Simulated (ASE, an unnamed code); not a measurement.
# ThTi2O6 (C2/m) (108 atoms): cost and accuracy of settings

One fixed geometry of ThTi2O6 (C2/m) (108 atoms) is solved on a ladder of settings. A setting counts as converged where the r.m.s. difference of forces stays under 1 % of the r.m.s. force.

Main program and level: unnamed code; Kohn-Sham DFT, PBE, norm-conserving pseudopotentials, plane waves.

### 1. Starting point

The cell holds 108 atoms: 12 Th, 24 Ti and 72 O. Cell: a = 9.822 Å, b = 11.472 Å, c = 14.072 Å, α = 90.0°, β = 118.8°, γ = 90.0°. It derives from ThTi2O6 (C2/m), repeated 1×3×2. ThTi2O6, space group C2/m, structure from the Crystallography Open Database, 1 x 3 x 2 conventional cells; every coordinate displaced by a Gaussian of 0.02 Å.

What the set-up can't give: The Brillouin zone is sampled at Γ only, in a cell whose shortest periodic width is 9 Å. No spin–orbit coupling is included, so levels derived from the heavy atoms are approximate.

### 2. Plane-wave single point

This run is the reference for what follows, at a cutoff of 1142.88 eV.

File input.yaml:

```yaml
crystal:
  lattice:
    - [9.822, 0.0, 0.0]
    - [0.0, 11.472, 0.0]
    - [-6.78784, 0.0, 12.32665]
  atoms:
    - { symbol: Th, position: [0.99931, 0.00071, 0.99998] }
    - { symbol: Th, position: [0.49982, 0.16691, 0.00113] }
    - { symbol: Ti, position: [0.81807, 0.00028, 0.19456] }
    - { symbol: Ti, position: [0.17416, 0.00052, 0.30264] }
    - { symbol: Ti, position: [0.3213, 0.166, 0.19379] }
    - { symbol: Ti, position: [0.67748, 0.16674, 0.30226] }
    - { symbol: O, position: [0.79685, 0.16608, 0.20401] }
    - { symbol: O, position: [0.2023, 0.16512, 0.29505] }
    - { symbol: O, position: [0.30454, 0.00145, 0.20637] }
    - { symbol: O, position: [0.7007, 0.00052, 0.29388] }
    - { symbol: O, position: [0.97324, 0.99662, 0.15606] }
    - { symbol: O, position: [0.02387, 0.00066, 0.34052] }
    - { symbol: O, position: [0.47672, 0.16632, 0.15706] }
    - { symbol: O, position: [0.5249, 0.16698, 0.34124] }
    - { symbol: O, position: [0.66227, 0.00044, 0.05921] }
    - { symbol: O, position: [0.34002, 0.99916, 0.44093] }
    - { symbol: O, position: [0.16368, 0.16633, 0.05727] }
    - { symbol: O, position: [0.83582, 0.16404, 0.43975] }
    - { symbol: Th, position: [0.00021, 0.99754, 0.5006] }
    - { symbol: Th, position: [0.50299, 0.16807, 0.49747] }
    - { symbol: Ti, position: [0.81399, 0.00041, 0.69369] }
    - { symbol: Ti, position: [0.17976, 0.00121, 0.80346] }
    - { symbol: Ti, position: [0.3197, 0.16728, 0.69746] }
    - { symbol: Ti, position: [0.67717, 0.1673, 0.80348] }
    - { symbol: O, position: [0.79393, 0.1666, 0.70429] }
    - { symbol: O, position: [0.19943, 0.1668, 0.79105] }
    - { symbol: O, position: [0.29501, 0.99667, 0.7039] }
    - { symbol: O, position: [0.70252, 0.9991, 0.79248] }
    - { symbol: O, position: [0.97343, 0.99979, 0.65845] }
    - { symbol: O, position: [0.02354, 0.99851, 0.84112] }
    - { symbol: O, position: [0.47258, 0.16701, 0.65766] }
    - { symbol: O, position: [0.52356, 0.16796, 0.84252] }
    - { symbol: O, position: [0.65599, 0.99842, 0.5557] }
    - { symbol: O, position: [0.34162, 0.99853, 0.94279] }
    - { symbol: O, position: [0.16403, 0.16694, 0.55941] }
    - { symbol: O, position: [0.8413, 0.16874, 0.94232] }
    - { symbol: Th, position: [0.00017, 0.3328, 0.99999] }
    - { symbol: Th, position: [0.49965, 0.50205, 0.00169] }
    - { symbol: Ti, position: [0.82354, 0.33201, 0.1972] }
    - { symbol: Ti, position: [0.17906, 0.33272, 0.30373] }
    - { symbol: Ti, position: [0.32363, 0.49886, 0.19611] }
    - { symbol: Ti, position: [0.67862, 0.49774, 0.30482] }
    - { symbol: O, position: [0.79455, 0.50111, 0.20692] }
    - { symbol: O, position: [0.19947, 0.49918, 0.2942] }
    - { symbol: O, position: [0.2993, 0.33337, 0.2075] }
    - { symbol: O, position: [0.70201, 0.33174, 0.29315] }
    - { symbol: O, position: [0.97397, 0.33531, 0.15639] }
    - { symbol: O, position: [0.03024, 0.33842, 0.34456] }
    - { symbol: O, position: [0.4777, 0.49752, 0.15873] }
    - { symbol: O, position: [0.52441, 0.50154, 0.34329] }
    - { symbol: O, position: [0.66203, 0.33009, 0.05721] }
    - { symbol: O, position: [0.34385, 0.3354, 0.44303] }
    - { symbol: O, position: [0.15882, 0.50057, 0.05734] }
    - { symbol: O, position: [0.83853, 0.49995, 0.44072] }
    - { symbol: Th, position: [0.99551, 0.32916, 0.4976] }
    - { symbol: Th, position: [0.50066, 0.50134, 0.50162] }
    - { symbol: Ti, position: [0.82134, 0.3289, 0.69822] }
    - { symbol: Ti, position: [0.17831, 0.33464, 0.80246] }
    - { symbol: Ti, position: [0.32083, 0.50081, 0.69677] }
    - { symbol: Ti, position: [0.67807, 0.49958, 0.79858] }
    - { symbol: O, position: [0.79629, 0.50245, 0.70397] }
    - { symbol: O, position: [0.20159, 0.50013, 0.79714] }
    - { symbol: O, position: [0.29531, 0.3337, 0.70573] }
    - { symbol: O, position: [0.70366, 0.33658, 0.7957] }
    - { symbol: O, position: [0.97276, 0.33463, 0.65673] }
    - { symbol: O, position: [0.02637, 0.33452, 0.84429] }
    - { symbol: O, position: [0.47617, 0.49854, 0.65692] }
    - { symbol: O, position: [0.52678, 0.50028, 0.84117] }
    - { symbol: O, position: [0.66256, 0.33619, 0.56046] }
    - { symbol: O, position: [0.33738, 0.33372, 0.94235] }
    - { symbol: O, position: [0.16086, 0.50114, 0.55864] }
    - { symbol: O, position: [0.83968, 0.50206, 0.94316] }
    - { symbol: Th, position: [0.00188, 0.66538, 0.00223] }
    - { symbol: Th, position: [0.50091, 0.8313, 0.00174] }
    - { symbol: Ti, position: [0.82369, 0.66594, 0.19966] }
    - { symbol: Ti, position: [0.17996, 0.66372, 0.30302] }
    - { symbol: Ti, position: [0.32446, 0.83166, 0.19722] }
    - { symbol: Ti, position: [0.67738, 0.83328, 0.30201] }
    [... 24 atom lines left out ...]
    - { symbol: O, position: [0.4719, 0.82995, 0.65523] }
    - { symbol: O, position: [0.52691, 0.83086, 0.84185] }
    - { symbol: O, position: [0.658, 0.66862, 0.55898] }
    - { symbol: O, position: [0.3374, 0.66475, 0.94067] }
    - { symbol: O, position: [0.16066, 0.83219, 0.55641] }
    - { symbol: O, position: [0.83527, 0.83112, 0.94072] }
kpoints:
  mp_grid: { grid: [1, 1, 1] }
hamiltonian:
  xc: pbe
  pseudopotentials: { kind: nc, accuracy: standard }
scf:
  occupations: { method: fermi_dirac, width: 0.025 }
output:
  forces: true
  stress: true
  populations: true
  dos:
    method: { smearing: { sigma: 0.15 } }
    de: 0.1
    projected: { site_lists: { O: [O], Th: [Th], Ti: [Ti] } }
  eigenvalues: true
  write_density: true
  write_potential: true
  volumetric_format: npy
```

The run is started by

```sh
> dft run input.yaml --threads 4 --pin off --max-ram 15872MiB --backend cpu --events-out ev --progress --plain --runs-dir out
```

Numbers of over 12 decimals in the logs are rounded to 6 here.

What it wrote:

```text
Th: projections on atomic orbitals take those of the free atom [Xe 4f14] 5d10 5f0 6s2 6p6 6d2 7s2, of charge +0.00 (hamiltonian.pseudopotentials.projection_atoms)
Engine: dft, x86_64-unknown-linux-gnu
Pseudopotentials: kind: nc
Pseudopotential: Th, nc, valence charge 22, recommended cutoff 950 eV (normal), Th.nc.paw
Pseudopotential: Ti, nc, valence charge 12, recommended cutoff 1142.878222 eV (normal), Ti.nc.paw (PseudoDojo's, or run here from an input of PseudoDojo's; its table is named by hamiltonian.pseudopotentials.accuracy)
Pseudopotential: O, nc, valence charge 6, recommended cutoff 1142.878222 eV (normal), O.nc.paw (PseudoDojo's, or run here from an input of PseudoDojo's; its table is named by hamiltonian.pseudopotentials.accuracy)
[... 5 lines on functional and potentials left out ...]
Crystal: 108 atoms, lattice volume = 1388.942 Å³
Basis set: ecut = 1142.878222 eV, 121763 PW (Γ), exchange–correlation on 240×256×320 points (8 copies of the dense FFT grid, shifted against one another)
Bands: 600, of which v1, the nominal top of the filled ones, is band 492 counted from 1 (491 counted from 0)
Symmetry: 1 space group operations
Space group: P1 (ITA 1), of the structure as read, at distance tolerance 1.1e-4 Å
k-points: 1
[... 3 lines on functional and potentials left out ...]
Initial density: superposition of atomic densities (chi_scale 0.1, normalization cell, long waves kept (reshape's long-wave potential 0.12 eV rms))
Initial wavefunctions: pseudopotential atomic-orbital guess
Functional: x = pbe(κ = 0.804, μ = 0.219515), c = pbe(β = 0.066725)
SCF iter   1: F=—  HF=-128058.060215 eV  |F-HF|=—  |Δ(HF+E_count)|=         —  Δρ=9.96e-2  dr2=2.75e2  ethr=3.10e-3  ⟨swp⟩=6.0  Hψ=2349  notcnv=0  defer=10
preconditioner: auto → Resta (q_TF=auto, 2.576 Å⁻¹)  ε∞=8.4  [insulator: Δε(μ)=1.031 eV  Ē_g=9.353 eV  σ=0.025 eV  W_gap=1.00  n_scr=400 (ndim 8)  ℏωp=25.4 eV  f_vac=0.001  D(μ)=0.00/eV (n_scr^D=0)  ε∞_Penn≈8.4]
SCF iter   2: F=—  HF=-128013.824288 eV  |F-HF|=—  |Δ(HF+E_count)|=    4.42e1  Δρ=4.00e-2  dr2=2.65e1  ethr=3.10e-3  ⟨swp⟩=7.0  Hψ=1367  notcnv=0  defer=67
SCF iter   3: F=—  HF=-128008.673008 eV  |F-HF|=—  |Δ(HF+E_count)|=    5.15e0  Δρ=2.33e-2  dr2=8.51e0  ethr=2.69e-3  ⟨swp⟩=8.0  Hψ=884  notcnv=0  defer=67
SCF iter   4: F=—  HF=-128007.424377 eV  |F-HF|=—  |Δ(HF+E_count)|=    1.25e0  Δρ=9.91e-3  dr2=2.28e0  ethr=8.65e-4  ⟨swp⟩=3.0  Hψ=1000  notcnv=0  defer=99
SCF iter   5: F=—  HF=-128007.268810 eV  |F-HF|=—  |Δ(HF+E_count)|=   1.56e-1  Δρ=3.91e-3  dr2=2.55e-1  ethr=2.31e-4  ⟨swp⟩=5.0  Hψ=847  notcnv=0  defer=99
SCF iter   6: F=—  HF=-128007.397041 eV  |F-HF|=—  |Δ(HF+E_count)|=   1.28e-1  Δρ=2.66e-3  dr2=8.89e-2  ethr=2.59e-5  ⟨swp⟩=5.0  Hψ=819  notcnv=0  defer=99
SCF iter   7: F=—  HF=-128007.415866 eV  |F-HF|=—  |Δ(HF+E_count)|=   1.88e-2  Δρ=8.47e-4  dr2=1.11e-2  ethr=9.04e-6  ⟨swp⟩=2.0  Hψ=950  notcnv=0  defer=99
SCF iter   8: F=—  HF=-128007.423906 eV  |F-HF|=—  |Δ(HF+E_count)|=   8.04e-3  Δρ=2.32e-4  dr2=7.83e-4  ethr=1.13e-6  ⟨swp⟩=2.0  Hψ=993  notcnv=0  defer=99
SCF iter   9: F=—  HF=-128007.424448 eV  |F-HF|=—  |Δ(HF+E_count)|=   5.42e-4  Δρ=1.91e-4  dr2=4.77e-4  ethr=7.96e-8  ⟨swp⟩=3.0  Hψ=934  notcnv=0  defer=99
SCF iter  10: F=—  HF=-128007.424446 eV  |F-HF|=—  |Δ(HF+E_count)|=   1.81e-6  Δρ=4.52e-5  dr2=2.38e-5  ethr=4.85e-8  ⟨swp⟩=2.0  Hψ=932  notcnv=0  defer=99
SCF iter  11: F=—  HF=-128007.433652 eV  |F-HF|=—  |Δ(HF+E_count)|=   9.21e-3  Δρ=1.68e-5  dr2=3.58e-6  ethr=2.41e-9  ⟨swp⟩=3.0  Hψ=1034  notcnv=0  defer=99
SCF iter  12: F=—  HF=-128007.433654 eV  |F-HF|=—  |Δ(HF+E_count)|=   1.87e-6  Δρ=1.12e-5  dr2=1.57e-6  ethr=3.63e-10  ⟨swp⟩=3.0  Hψ=829  notcnv=0  defer=99
SCF iter  13: F=—  HF=-128007.433654 eV  |F-HF|=—  |Δ(HF+E_count)|=   2.21e-7  Δρ=3.22e-6  dr2=1.58e-7  ethr=1.59e-10  ⟨swp⟩=2.0  Hψ=932  notcnv=0  defer=99
SCF iter  14: F=-128007.433655 eV  HF=-128007.433655 eV  |F-HF|=8.38e-9  |Δ(HF+E_count)|=   1.00e-7  Δρ=1.29e-6  dr2=2.41e-8  ethr=1.02e-11  ⟨swp⟩=47.0  Hψ=10387  notcnv=0
SCF 1 converged in 14 iterations: F = -128007.433655 eV  dr2 = 2.41e-8
SCF converged after 14 iterations
Free energy (F): -128007.433655 eV
Harris-Foulkes:  -128007.433655 eV  (|F-HF|=8.38e-9)
Internal energy: -128007.433655 eV  (E = F + TS)
E sigma→0 (E₀):  -128007.433655 eV
Fermi energy:    11.037178 eV
--- Per-component energies (eV) ---
  E_band       = -12981.809256
  E_kinetic    = 56818.692445
  E_local      = -103612.738106  (includes V_loc(G=0)·N_el)
  E_nonlocal   = -9039.956419
  E_hartree    = 32280.591240
  E_xc         = -19815.443484
  E_vxc        = -21708.994187  (∫ρ·V_xc dr)
  E_ewald      = -84638.579331
  E_smearing   = -0.000000  (= −TS)
  E_closure    = 0.000000  (closes the sum)
  Σ components = -128007.433655   (vs F -128007.433655, Δ=0.00e0)
--- Forces (eV/Å), atoms counted from 1 ---
  atom   1  Th     0.17613956    -0.50713294    -0.27864023
  atom   2  Th     0.02762953     0.21425569    -0.23656612
  atom   3  Ti     1.36421113    -0.17881356     1.51445934
  atom   4  Ti     0.03682933    -0.53534256    -0.57100050
  atom   5  Ti     0.67793276    -0.23737091     1.49914569
  atom   6  Ti    -0.94845772    -0.10656461    -1.22212551
  atom   7  O     -1.16469807     0.21629640     0.39539957
  atom   8  O      1.22631401     0.53917349    -0.30003954
  atom   9  O     -1.37707703    -0.28665687     0.02701875
  atom  10  O      1.23922042    -0.50834531    -0.25577693
  atom  11  O      1.01334091     0.19302318    -1.24168593
  atom  12  O     -1.66850215     0.07934475     1.60342417
  atom  13  O      1.03398363     0.05311003    -1.17720255
  atom  14  O     -1.01182518     0.09203939     1.27493678
[...]
atom 107  O     -1.08565347     0.08332989    -1.07479080
  atom 108  O      1.28184995     0.35087225     1.63526917
  max |Σ_I F_I| component: 1.31e-5 eV/Å
--- Stress (GPa, compression-positive) ---
        1.466318       0.027563       2.642600
        0.027563       4.564380      -0.040498
        2.642600      -0.040498       6.659378
  P = ⅓ Tr σ = 4.2300 GPa (42.300 kbar)
--- Band table (eV) ---
  k-point 0: bands = ["-71.8213", "-71.8111", "-71.8110", "-71.8087", [... 584 levels ...], "14.7024", "14.7182", "14.7294", "14.7386", "14.7527", "14.7542", "14.7790", "14.7850", "14.8110", "14.8408", "14.8518", "14.8555"]
--- Löwdin populations: 108 sites ---
  site symbol       q [e]
     0     Th     20.7771
     1     Th     20.7981
     2     Ti     10.6677
[...]
107      O      6.5450
  spilling = 0.002486 (of n_electrons = 984.000000)
```

Elapsed: 2.5 min, on 4 threads of Intel Xeon Platinum 8488C (Sapphire Rapids), shared host; peak memory 8 GiB.

The run gave:

```
free energy                                      : -128007.4337 eV
free energy per atom                             : -1185.2540 eV/atom
SCF cycles                                       : 14
pressure                                         : 4.23 GPa
r.m.s. force component                           : 0.8447 eV/Å
longest force                                    : 2.561 eV/Å
Fermi energy                                     : 11.04 eV
gap (highest filled to lowest empty level) : 3.181 eV
spilling of the projection                       : 0.002486
```

The r.m.s. force component of 0.84 eV/Å and the pressure of 4.2 GPa set the scale for the differences below.

### 3. Cutoff 685 eV

A lower cutoff means fewer plane waves; the question is what that does to the forces. It goes from 1142.88 to 685 eV.

input.yaml, the sections that differ from step 2:

```yaml
output:
  forces: true
  stress: true
  eigenvalues: true
basis:
  ecutwfc: "685 eV"
# crystal, kpoints, hamiltonian, scf: as in step 2
```

What it wrote:

```text
Warning: basis.ecutwfc = 685 eV is below the records' recommended 1142.878222 eV, and the density's cutoff is lower with it unless basis.ecutrho_ratio is high enough to keep the records' density cutoff: compare with a run at a higher cutoff
[...]
Crystal: 108 atoms, lattice volume = 1388.942 Å³
Basis set: ecut = 685 eV, 56533 PW (Γ), exchange–correlation on 180×200×250 points (8 copies of the dense FFT grid, shifted against one another)
Bands: 600, of which v1, the nominal top of the filled ones, is band 492 counted from 1 (491 counted from 0)
Symmetry: 1 space group operations
[...]
k-points: 1
[...]
SCF iter   1: F=—  HF=-128001.908137 eV  |F-HF|=—  |Δ(HF+E_count)|=         —  Δρ=1.03e-1  dr2=2.71e2  ethr=3.10e-3  ⟨swp⟩=6.0  Hψ=2156  notcnv=0  defer=24
[...]
SCF iter   3: F=—  HF=-127953.500697 eV  |F-HF|=—  |Δ(HF+E_count)|=    4.96e0  Δρ=2.36e-2  dr2=8.11e0  ethr=2.68e-3  ⟨swp⟩=5.0  Hψ=846  notcnv=0  defer=74
automatic band count: iteration 3 solves 594 bands in place of 600: the levels show a gap, and the empty bands left out lie too high to hold charge; the band table lists the bands solved (type scf.n_extra_bands for more)
SCF iter   4: F=—  HF=-127952.300531 eV  |F-HF|=—  |Δ(HF+E_count)|=    1.20e0  Δρ=9.26e-3  dr2=2.06e0  ethr=8.24e-4  ⟨swp⟩=3.0  Hψ=986  notcnv=0  defer=72
[...]
SCF iter   6: F=—  HF=-127952.296602 eV  |F-HF|=—  |Δ(HF+E_count)|=   1.13e-1  Δρ=2.79e-3  dr2=9.34e-2  ethr=2.23e-5  ⟨swp⟩=2.0  Hψ=935  notcnv=0  defer=72
[...]
SCF iter  12: F=—  HF=-127952.317666 eV  |F-HF|=—  |Δ(HF+E_count)|=   8.08e-7  Δρ=8.64e-6  dr2=8.07e-7  ethr=4.99e-10  ⟨swp⟩=2.0  Hψ=820  notcnv=0  defer=72
SCF iter  13: F=-127952.317666 eV  HF=-127952.317666 eV  |F-HF|=4.65e-8  |Δ(HF+E_count)|=   3.71e-7  Δρ=2.47e-6  dr2=9.91e-8  ethr=1.02e-11  ⟨swp⟩=35.0  Hψ=6232  notcnv=0
SCF 1 converged in 13 iterations: F = -127952.317666 eV  dr2 = 9.91e-8
SCF converged after 13 iterations
Free energy (F): -127952.317666 eV
[...]
Internal energy: -127952.317666 eV  (E = F + TS)
E sigma→0 (E₀):  -127952.317666 eV
Fermi energy:    11.122595 eV
[...]
Σ components = -127952.317666   (vs F -127952.317666, Δ=0.00e0)
--- Forces (eV/Å), atoms counted from 1 ---
  atom   1  Th     0.17932020    -0.49282497    -0.25137853
  atom   2  Th     0.02391978     0.23375467    -0.20602716
  atom   3  Ti     1.27793853    -0.18674743     1.64629057
  atom   4  Ti    -0.06782675    -0.56243771    -0.74792122
[...]
atom 108  O      1.26414211     0.34367475     1.64060114
  max |Σ_I F_I| component: 1.45e-5 eV/Å
--- Stress (GPa, compression-positive) ---
        1.567037       0.035863       2.656282
        0.035863       4.965948      -0.039351
        2.656282      -0.039351       6.593732
  P = ⅓ Tr σ = 4.3756 GPa (43.756 kbar)
--- Band table (eV) ---
[...]
```

Elapsed: 41 s, on 4 threads; peak memory 4 GiB; 2.6 min of CPU time.

The program notes that the cutoff lies under the one recommended for these potentials.

Forces differ from the reference by 85 meV/Å r.m.s., 10 % of their size, far over a tolerance of 1 %; the energy by +510 meV/atom, the pressure by +0.15 GPa and the gap by +0.081 eV.

### 4. Cutoff 913 eV

The basis is cut, and this run measures the price in accuracy. It goes from 1142.88 to 913 eV.

input.yaml, as its differences from that of step 3:

```diff
@@ -19,2 +19,2 @@
 basis:
-  ecutwfc: "685 eV"
+  ecutwfc: "913 eV"
```

What it wrote:

```text
[...]
Crystal: 108 atoms, lattice volume = 1388.942 Å³
Basis set: ecut = 913 eV, 87043 PW (Γ), exchange–correlation on 200×240×288 points (8 copies of the dense FFT grid, shifted against one another)
Bands: 600, of which v1, the nominal top of the filled ones, is band 492 counted from 1 (491 counted from 0)
Symmetry: 1 space group operations
[...]
k-points: 1
[...]
SCF iter   1: F=—  HF=-128055.752289 eV  |F-HF|=—  |Δ(HF+E_count)|=         —  Δρ=1.00e-1  dr2=2.76e2  ethr=3.10e-3  ⟨swp⟩=7.0  Hψ=2248  notcnv=0  defer=19
[...]
SCF iter   6: F=—  HF=-128005.030472 eV  |F-HF|=—  |Δ(HF+E_count)|=   1.31e-1  Δρ=2.64e-3  dr2=8.80e-2  ethr=2.56e-5  ⟨swp⟩=3.0  Hψ=817  notcnv=0  defer=69
[...]
SCF iter  13: F=—  HF=-128005.058257 eV  |F-HF|=—  |Δ(HF+E_count)|=   4.13e-7  Δρ=3.16e-6  dr2=1.61e-7  ethr=1.38e-10  ⟨swp⟩=2.0  Hψ=813  notcnv=0  defer=69
SCF iter  14: F=-128005.058257 eV  HF=-128005.058257 eV  |F-HF|=5.06e-9  |Δ(HF+E_count)|=   1.18e-7  Δρ=1.27e-6  dr2=2.46e-8  ethr=1.02e-11  ⟨swp⟩=43.0  Hψ=4861  notcnv=0
SCF 1 converged in 14 iterations: F = -128005.058257 eV  dr2 = 2.46e-8
SCF converged after 14 iterations
Free energy (F): -128005.058257 eV
[...]
Internal energy: -128005.058257 eV  (E = F + TS)
E sigma→0 (E₀):  -128005.058257 eV
Fermi energy:    11.039212 eV
[...]
Σ components = -128005.058257   (vs F -128005.058257, Δ=0.00e0)
--- Forces (eV/Å), atoms counted from 1 ---
  atom   1  Th     0.17631814    -0.50737043    -0.27866763
  atom   2  Th     0.02781821     0.21448430    -0.23708534
  atom   3  Ti     1.36661367    -0.17742718     1.50478261
  atom   4  Ti     0.03927525    -0.53254557    -0.55779615
[...]
atom 108  O      1.28096891     0.35134642     1.62916402
  max |Σ_I F_I| component: 2.16e-5 eV/Å
--- Stress (GPa, compression-positive) ---
        1.380183       0.027568       2.664695
        0.027568       4.551441      -0.040244
        2.664695      -0.040244       6.625604
  P = ⅓ Tr σ = 4.1857 GPa (41.857 kbar)
--- Band table (eV) ---
[...]
```

Run time: 61 s. Hardware: 4 threads; peak memory 5.7 GiB; 3.9 min of CPU time.

Forces differ from the reference by 5.9 meV/Å r.m.s., 0.69 % of their size, within a tolerance of 1 %; the energy by +22 meV/atom and the pressure by -0.044 GPa.

[end of part 1 of 3]

[Logs are printed without paths, hosts, clocks, repeated set-up lines and the standing remarks that a program may print on its own settings, such as how far it seeks lower states.]

[Hosts, paths, dates, database ids (printed as entryN), source tags and the programs' standing remarks are cut or masked in the printed files.]
